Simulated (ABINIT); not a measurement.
# LiGeN (P6_3mc): RPA correlation energy against the basis

How does the RPA correlation energy of LiGeN (P6_3mc) approach its basis limit?

Program: ABINIT 10.8.3. Level of theory: PBE and many-body steps on it, plane waves. Results are calculated unless marked as measured.

## Step 1: Starting point

Symmetry: P6_3mc, No. 186, hexagonal system. Conventional cell: a = 3.012 Å, b = 3.012 Å, c = 9.419 Å, α = 90.00°, β = 90.00°, γ = 120.00°. Li has 3 N at 2.18 Å nearest. Nearest to Ge lie 3 N at 2.00 Å. Nearest to N lie 3 Ge at 2.00 Å and 3 Li at 2.18 Å. Farther neighbours and most contacts between anions are not listed.

The cell and positions are those that the Materials Project relaxed with its own functionals (PBE, PBE+U or r2SCAN), kept fixed.

## Step 2: Empty states on the mesh, 3×3×1 mesh, 266 bands

This step: ABINIT 10.8.3; DFT, PBE, plane waves, norm-conserving pseudopotentials.

The sums over transitions need many empty states on a uniform mesh; this step solves for them.

The input, run.abi:

```
acell 3*1.0 Angstrom
rprim 
  3.012408535488 -0.000000000022 0.000000000000
  -1.506204267725 2.608822318321 0.000000000000
  0.000000000000 0.000000000000 9.419459000000
ntypat 3
znucl 3 32 7
natom 6
typat 1 1 2 2 3 3
xred 
  0.666666666667 0.333333333333 0.743392000000
  0.333333333333 0.666666666667 0.243392000000
  -0.000000000000 -0.000000000000 0.498023000000
  -0.000000000000 -0.000000000000 0.998023000000
  0.333333333333 0.666666666667 0.603223000000
  0.666666666667 0.333333333333 0.103223000000
pp_dirpath "pseudos"
pseudos "Li.upf, Ge.upf, N.upf"
ecut 36
ngkpt 3 3 1
nshiftk 1
shiftk 0 0 0
kptopt 1
chksymbreak 0
iscf -2
irdden 1
istwfk *1
nband 266
nbdbuf 24
tolwfr 1e-09
nstep 60
prtvol 0
indata_prefix "in"
outdata_prefix "out"
tmpdata_prefix "tmp"
```

Started as:

```bash
$ OMP_NUM_THREADS=1 mpirun -n 4 abinit run.abi > log
```

Numbers of over 12 decimals in the logs are rounded to 6 here.

The log of the run:

```text
.Version 10.8.3 of ABINIT. v10.8.2 released Aug 2026.

 Symmetries : space group P6_3 m c (#186); Bravais hP (primitive hexag.)
[... echo of the input left out ...]
== DATASET  1 ==================================================================
-   mpi_nproc: 4, omp_nthreads: 1 (-1 if OMP is not activated)
-    --> not optimal distribution: autoparal keyword recommended in input file <--

--- !DatasetInfo
iteration_state: {dtset: 1, }
dimensions: {natom: 6, nkpt: 3, mband: 266, nsppol: 1, nspinor: 1, nspden: 1, mpw: 5227, }
cutoff_energies: {ecut:  36.0, pawecutdg:  -1.0, }
electrons: {nelect:   4.40000000E+01, charge:   0.00000000E+00, occopt:   1.00000000E+00, tsmear:   1.00000000E-02, }

 Real(R)+Recip(G) space primitive vectors, cartesian coordinates (Bohr,Bohr^-1):
 R(1)=  5.6926271  0.0000000  0.0000000  G(1)=  0.1756658  0.1014207  0.0000000
 R(2)= -2.8463136  4.9299597  0.0000000  G(2)=  0.0000000  0.2028414  0.0000000
 R(3)=  0.0000000  0.0000000 17.8001978  G(3)=  0.0000000  0.0000000  0.0561792
 Unit cell volume ucvol=  4.9955227E+02 bohr^3
 Angles (23,13,12)=  9.00000000E+01  9.00000000E+01  1.20000000E+02 degrees

 getcut: wavevector=  0.0000  0.0000  0.0000  ngfft=  32  32 100
         ecut(hartree)=     36.000   => boxcut(ratio)=   2.07998

--- Pseudopotential description ------------------------------------------------
- Li Generated using ONCVPSP code by D. R. Hamann
-  3.00000   3.00000  171031                  znucl, zion, pspdat
12 -101130 1 -1 1944                          pspcod,pspxc,lmax,lloc,mmax
     nproj     2     2     0
  pspatm : epsatm=    2.74360059
         --- l  ekb(1:nproj) -->
             0   -4.951544   -1.544797
             1   -2.250661   -0.474685
 pspatm: atomic psp has been read  and splines computed

- Ge Generated using ONCVPSP code by D. R. Hamann
- 32.00000  14.00000  171031                  znucl, zion, pspdat
12 -101130 2 -1 1560                          pspcod,pspxc,lmax,lloc,mmax
     nproj     2     2     2
  pspatm : epsatm=   30.91138732
         --- l  ekb(1:nproj) -->
             0    6.362763    0.588704
[...]
pspatm: atomic psp has been read  and splines computed

- N Generated using ONCVPSP code by D. R. Hamann
-  7.00000   5.00000  171031                  znucl, zion, pspdat
12 -101130 1 -1 1058                          pspcod,pspxc,lmax,lloc,mmax
     nproj     2     2     0
  pspatm : epsatm=    5.20977870
         --- l  ekb(1:nproj) -->
[...]
pspatm: atomic psp has been read  and splines computed

--------------------------------------------------------------------------------

================================================================================
 prteigrs : about to open file out_EIG
 Non-SCF case, kpt    1 (  0.00000  0.00000  0.00000), residuals and eigenvalues=
  1.09E-10  1.55E-10  6.13E-11  1.27E-10  9.19E-11  7.14E-11  1.02E-10  9.13E-11
  7.36E-11  5.34E-11  6.39E-11  7.48E-11  9.93E-10  7.12E-10  5.26E-10  8.36E-10
  2.05E-11  2.33E-11  3.24E-11  5.42E-10  9.53E-10  2.27E-11  2.11E-11  1.71E-11
[...]
2.56E-04  1.60E-03
 -1.5157E+00 -1.5157E+00 -7.4194E-01 -7.4194E-01 -7.4194E-01 -7.4194E-01
 -7.3734E-01 -7.3732E-01 -7.3609E-01 -7.3609E-01 -7.3609E-01 -7.3609E-01
 -4.6058E-01 -4.5932E-01 -1.3633E-01 -1.1089E-01  5.7108E-02  1.0401E-01
[...]
4.3758E+00  4.3959E+00  4.4018E+00  4.4516E+00  4.4516E+00  4.4588E+00
  4.4801E+00  4.4803E+00  4.4868E+00  4.5174E+00  4.5187E+00  4.5381E+00
  4.5432E+00  4.5502E+00
 prteigrs : prtvol=0 or 1, do not print more k-points.

--- !ResultsGS
iteration_state: {dtset: 1, }
comment   : Summary of ground state results
lattice_vectors:
- [  5.6926271,  -0.0000000,   0.0000000, ]
- [ -2.8463136,   4.9299597,   0.0000000, ]
- [  0.0000000,   0.0000000,  17.8001978, ]
lattice_lengths: [   5.69263,    5.69263,   17.80020, ]
lattice_angles: [ 90.000,  90.000, 120.000, ] # degrees, (23, 13, 12)
lattice_volume:   4.9955227E+02
convergence: {deltae:  0.000E+00, res2:  0.000E+00, residm:  9.936E-10, diffor:  0.000E+00, }
etotal    :  -2.13863034E+02
entropy   :   0.00000000E+00
fermie    :   1.44304444E-01
cartesian_stress_tensor: null
pressure_GPa: null
xred      :
- [  6.6667E-01,   3.3333E-01,   7.4339E-01, Li]
- [  3.3333E-01,   6.6667E-01,   2.4339E-01, Li]
- [  0.0000E+00,   0.0000E+00,   4.9802E-01, Ge]
- [  0.0000E+00,   0.0000E+00,   9.9802E-01, Ge]
- [  3.3333E-01,   6.6667E-01,   6.0322E-01,  N]
- [  6.6667E-01,   3.3333E-01,   1.0322E-01,  N]
cartesian_forces: null
force_length_stats: {min: null, max: null, mean: null, }

 Integrated electronic density in atomic spheres:
 ------------------------------------------------
 Atom  Sphere_radius  Integrated_density
[...]
================================================================================

 ----iterations are completed or convergence reached----

 Mean square residual over all n,k,spin=   32.145E-11; max=  99.361E-11
 reduced coordinates (array xred) for    6 atoms
[...]
0.333333333333      0.666666666667      0.603223000000
       0.666666666667      0.333333333333      0.103223000000

 cartesian coordinates (angstrom) at end:
    1      1.506204     0.869607     7.002350
    2      1.267e-11     1.739215     2.292621
    3      0.000000     0.000000     4.691107
    4      0.000000     0.000000     9.400837
    5      1.267e-11     1.739215     5.682034
    6      1.506204     0.869607     0.972305
 length scales=  1.889726125908  1.889726125908  1.889726125908 bohr
              =  1.000000000000  1.000000000000  1.000000000000 angstroms
 prteigrs : about to open file out_EIG
 Eigenvalues (hartree) for nkpt=   3  k points:
 kpt#   1, nband=266, wtk=  0.11111, kpt=  0.0000  0.0000  0.0000 (reduced coord)
[...]
4.35195    4.35797    4.35797    4.37579    4.37579    4.39585    4.40183    4.45160
   4.45161    4.45882    4.48013    4.48025    4.48682    4.51742    4.51872    4.53808
   4.54324    4.55024
 prteigrs : prtvol=0 or 1, do not print more k-points.

== END DATASET(S) ==============================================================
================================================================================

 -outvars: echo values of variables after computation  --------
            nband         266
             nkpt           3
          spgroup         186
 [... the other variables as echoed above ...]

 Calculation completed.
```

Run time: 1.9 min. Hardware: 4 MPI ranks of Arm Neoverse N1, shared host; peak memory 0.39 GiB; 7.7 min of CPU time.

This step gave:

- gap: 2.611 eV
- k of the valence top: 0.3333, 0.3333, 0
- k of the conduction bottom: 0.3333, 0.3333, 0
- least direct gap: 2.611 eV
- k points computed: 3
- lowest point of the top converged band, above the valence top: 110.2799 eV

On this mesh the gap is 2.611 eV.

The density comes from a self-consistent run that is not shown.

## Step 3: RPA energy: 3×3×1 mesh, 58 bands, screening to 43.5 eV

The RPA dielectric matrix is built and inverted for each q.

This step: RPA screening on PBE, plane waves, norm-conserving pseudopotentials.

run.abi: that of step 2 with these lines changed.

```diff
@@ -24,10 +24,15 @@
 chksymbreak 0
-iscf -2
-irdden 1
 istwfk *1
-nband 266
-nbdbuf 24
-tolwfr 1e-09
-nstep 60
-prtvol 0
+occopt 1
+irdwfk 1
+optdriver 3
+nband 58
+ecuteps 1.6
+inclvkb 2
+awtr 1
+symchi 1
+gwcalctyp 1
+nfreqre 0
+nfreqim 8
+gwrpacorr 1
 indata_prefix "in"
```

The log of the run:

```text
.Version 10.8.3 of ABINIT. v10.8.2 released Aug 2026.

 Symmetries : space group P6_3 m c (#186); Bravais hP (primitive hexag.)
[... echo of the input left out ...]
== DATASET  1 ==================================================================
-   mpi_nproc: 4, omp_nthreads: 1 (-1 if OMP is not activated)

--- !DatasetInfo
iteration_state: {dtset: 1, }
dimensions: {natom: 6, nkpt: 3, mband: 58, nsppol: 1, nspinor: 1, nspden: 1, mpw: 5227, }
cutoff_energies: {ecut:  36.0, pawecutdg:  -1.0, }
electrons: {nelect:   4.40000000E+01, charge:   0.00000000E+00, occopt:   1.00000000E+00, tsmear:   1.00000000E-02, }

 SCREENING: Calculation of the susceptibility and dielectric matrices

 Based on a program developped by R.W. Godby, V. Olevano, G. Onida, and L. Reining.
 Incorporated in ABINIT by V. Olevano, G.-M. Rignanese, and M. Torrent.
.Using double precision arithmetic ; gwpc =  8

[... cell and pseudopotentials left out ...]
--------------------------------------------------------------------------------

 ==== K-mesh for the wavefunctions ====
 Number of points in the irreducible wedge :     3
[... list of points left out ...]
 Together with 12 symmetry operations and time-reversal symmetry
 yields     9 points in the full Brillouin Zone.

 ==== Q-mesh for the screening function ====
 Number of points in the irreducible wedge :     3
[... list of points left out ...]
 Together with 12 symmetry operations and time-reversal symmetry
 yields     9 points in the full Brillouin Zone.

 setmesh: FFT mesh size selected  =    18x   18x   60
          total number of points  =        19440

 vcoul_init : cutoff-mode = AUXILIARY_FUNCTION
 q-points for optical limit:   1
     1)      0.000010    0.000020    0.000030

- screening: taking advantage of time-reversal symmetry
- Maximum band index for partially occupied states nbvw = 22
- Remaining bands to be divided among processors   nbcw = 36
- Number of bands treated by each node ~9

 Number of electrons calculated from density =   44.0000; Expected =   44.0000
 average of density, n =  0.088079
 r_s =    1.3943
 omega_plasma =   28.6280 [eV]

 calculating chi0 at frequencies [eV] :
  1    0.000000E+00    0.000000E+00
  2    0.000000E+00    1.343289E+03
  3    0.000000E+00    2.404413E+02
[...]
8    0.000000E+00    3.079585E+00
  9    0.000000E+00    5.512287E-01

--------------------------------------------------------------------------------
  q-point number  1        q = ( 0.000000, 0.000000, 0.000000) [r.l.u.]
--------------------------------------------------------------------------------
[... chi0 elements left out ...]
  [... further frequencies ...]

 For q-point:  0.000010 0.000020 0.000030
  dielectric constant =  12.4782
  dielectric constant without local fields =  13.4984

  Average fulfillment of the sum rule on Im[epsilon] for q-point    1 :     39.21  [%]
[... wings left out ...]
  q-point number  2        q = ( 0.333333, 0.000000, 0.000000) [r.l.u.]
--------------------------------------------------------------------------------
[... chi0 elements left out ...]
  [... further frequencies ...]

  Average fulfillment of the sum rule on Im[epsilon] for q-point    2 :     37.74  [%]

 [... 1 further q-points ...]
```

Wall time 10 s (4 MPI ranks); peak memory 0.53 GiB.

This step gave:

| Item | Value |
| --- | --- |
| ε∞ with local fields, on this mesh, along the program's q direction | 12.48 |
| the same without local fields | 13.50 |
| plasma frequency | 28.63 eV |
| plane waves in the screening matrix | 53 |
| RPA correlation energy | -15.38 eV |

Local fields lower ε∞ by 8 %. On a Γ-centred mesh this coarse the value itself is usually too large, while a short band sum pulls it down.

## Step 4: RPA energy: 3×3×1 mesh, 100 bands, screening to 70.7 eV

run.abi: that of step 3 with these lines changed.

```diff
@@ -28,4 +28,4 @@
 optdriver 3
-nband 58
-ecuteps 1.6
+nband 100
+ecuteps 2.6
 inclvkb 2
```

The log of the run:

```text
.Version 10.8.3 of ABINIT. v10.8.2 released Aug 2026.

 Symmetries : space group P6_3 m c (#186); Bravais hP (primitive hexag.)
[... echo of the input left out ...]
== DATASET  1 ==================================================================
-   mpi_nproc: 4, omp_nthreads: 1 (-1 if OMP is not activated)

--- !DatasetInfo
iteration_state: {dtset: 1, }
dimensions: {natom: 6, nkpt: 3, mband: 100, nsppol: 1, nspinor: 1, nspden: 1, mpw: 5227, }
cutoff_energies: {ecut:  36.0, pawecutdg:  -1.0, }
electrons: {nelect:   4.40000000E+01, charge:   0.00000000E+00, occopt:   1.00000000E+00, tsmear:   1.00000000E-02, }

 SCREENING: Calculation of the susceptibility and dielectric matrices

 Based on a program developped by R.W. Godby, V. Olevano, G. Onida, and L. Reining.
 Incorporated in ABINIT by V. Olevano, G.-M. Rignanese, and M. Torrent.
.Using double precision arithmetic ; gwpc =  8

[... cell and pseudopotentials left out ...]
--------------------------------------------------------------------------------

 ==== K-mesh for the wavefunctions ====
 Number of points in the irreducible wedge :     3
[...]
- Number of bands treated by each node ~19

 Number of electrons calculated from density =   44.0000; Expected =   44.0000
 average of density, n =  0.088079
 r_s =    1.3943
 omega_plasma =   28.6280 [eV]

 calculating chi0 at frequencies [eV] :
  1    0.000000E+00    0.000000E+00
  2    0.000000E+00    1.343289E+03
  3    0.000000E+00    2.404413E+02
[...]
8    0.000000E+00    3.079585E+00
  9    0.000000E+00    5.512287E-01

--------------------------------------------------------------------------------
  q-point number  1        q = ( 0.000000, 0.000000, 0.000000) [r.l.u.]
--------------------------------------------------------------------------------
[... chi0 elements left out ...]
  [... further frequencies ...]

 For q-point:  0.000010 0.000020 0.000030
  dielectric constant =  12.3359
  dielectric constant without local fields =  13.5349

  Average fulfillment of the sum rule on Im[epsilon] for q-point    1 :     54.59  [%]
[... wings left out ...]
  q-point number  2        q = ( 0.333333, 0.000000, 0.000000) [r.l.u.]
--------------------------------------------------------------------------------
[... chi0 elements left out ...]
  [... further frequencies ...]

  Average fulfillment of the sum rule on Im[epsilon] for q-point    2 :     53.41  [%]

 [... 1 further q-points ...]
```

Elapsed: 17 s, on 4 MPI ranks; peak memory 0.64 GiB.

This step gave:

| Item | Value |
| --- | --- |
| ε∞ with local fields, on this mesh, along the program's q direction | 12.34 |
| the same without local fields | 13.53 |
| plasma frequency | 28.63 eV |
| plane waves in the screening matrix | 97 |
| RPA correlation energy | -22.98 eV |

(Continued in part 2 of 2.)

[Paths, hosts, dates, memory and timing lines, banners, echoed tables and standing remarks are left out of the program output.]

[Logs are printed without paths, hosts, clocks, repeated set-up lines and the standing remarks that a program may print on its own settings, such as how far it seeks lower states.]

[Runs of the session that timed out or met a known fault of the program may be left out.]

[Hosts, paths, dates, database ids (printed as entryN), source tags and the programs' standing remarks are cut or masked in the printed files.]

[G0W0 gaps are taken among the corrected bands and points alone; a level outside them can change the order at an edge.]

[Where the unnamed code stands beside ABINIT at settings called matched, ABINIT's density can come from a denser mesh and the files from another edition; pairs whose starting gaps differed by over 0.03 eV were left out, so agreement reads better than it is.]
